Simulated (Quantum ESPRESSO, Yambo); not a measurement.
AlAs (F-43m), treated twice.

```xyz
2
Lattice="0.0000 2.8304 2.8304 2.8304 0.0000 2.8304 2.8304 2.8304 0.0000" Properties=species:S:1:pos:R:3 pbc="T T T"
Al    0.0000    0.0000    0.0000
As    1.4152    1.4152    1.4152
```

The cell and positions come from the Crystallography Open Database and are kept as given unless a step says otherwise.

The first (Yambo, G0W0 on PBE, norm-conserving files, 4×4×4 mesh, 127 bands, screening to 142.9 eV, Godby-Needs plasmon pole) moved the gap on the mesh from 1.44 eV to 2.50 eV.

Q: What gap does the second give (Yambo, G0W0 on PBE, norm-conserving files, 4×4×4 mesh, 300 bands, screening to 217.7 eV, Godby-Needs plasmon pole)?

2.58 eV, that is +0.08 eV from the first. More bands and a higher cutoff deepen the correlation part, unequally for the two edges.

In the G0W0 run levels were corrected at 2 k points alone, so a gap called «on the mesh» is the least over those, and an edge elsewhere would be missed.

The 4×4×4 mesh is coarse for this cell, which bears on the long-range parts of exchange and screening.

Wall times in the study that this comes from, which may hold more runs than are used here (PBE, AlAs, 2 atoms, cutoff 76 Ry), all on 4 MPI ranks of Arm Neoverse V1, shared host:

| program | run | k-mesh | bands | wall time |
| --- | --- | --- | --- | --- |
| Quantum ESPRESSO's pw.x | SCF | 6×6×6 | – | 6 s |
| Quantum ESPRESSO's pw.x | states at fixed density | 4×4×4 | 300 | 28 s |

Each time is that of one step. Some steps read the files of earlier runs, which need not all be listed here.

[Paths, hosts, dates, memory and timing lines, banners, echoed tables and standing remarks are left out of the program output.]

[Logs are printed without paths, hosts, clocks, repeated set-up lines and the standing remarks that a program may print on its own settings, such as how far it seeks lower states.]

[Runs of the session that timed out or met a known fault of the program may be left out.]

[Hosts, paths, dates, database ids (printed as entryN), source tags and the programs' standing remarks are cut or masked in the printed files.]

[This study's Quantum ESPRESSO runs used version 7.5.]
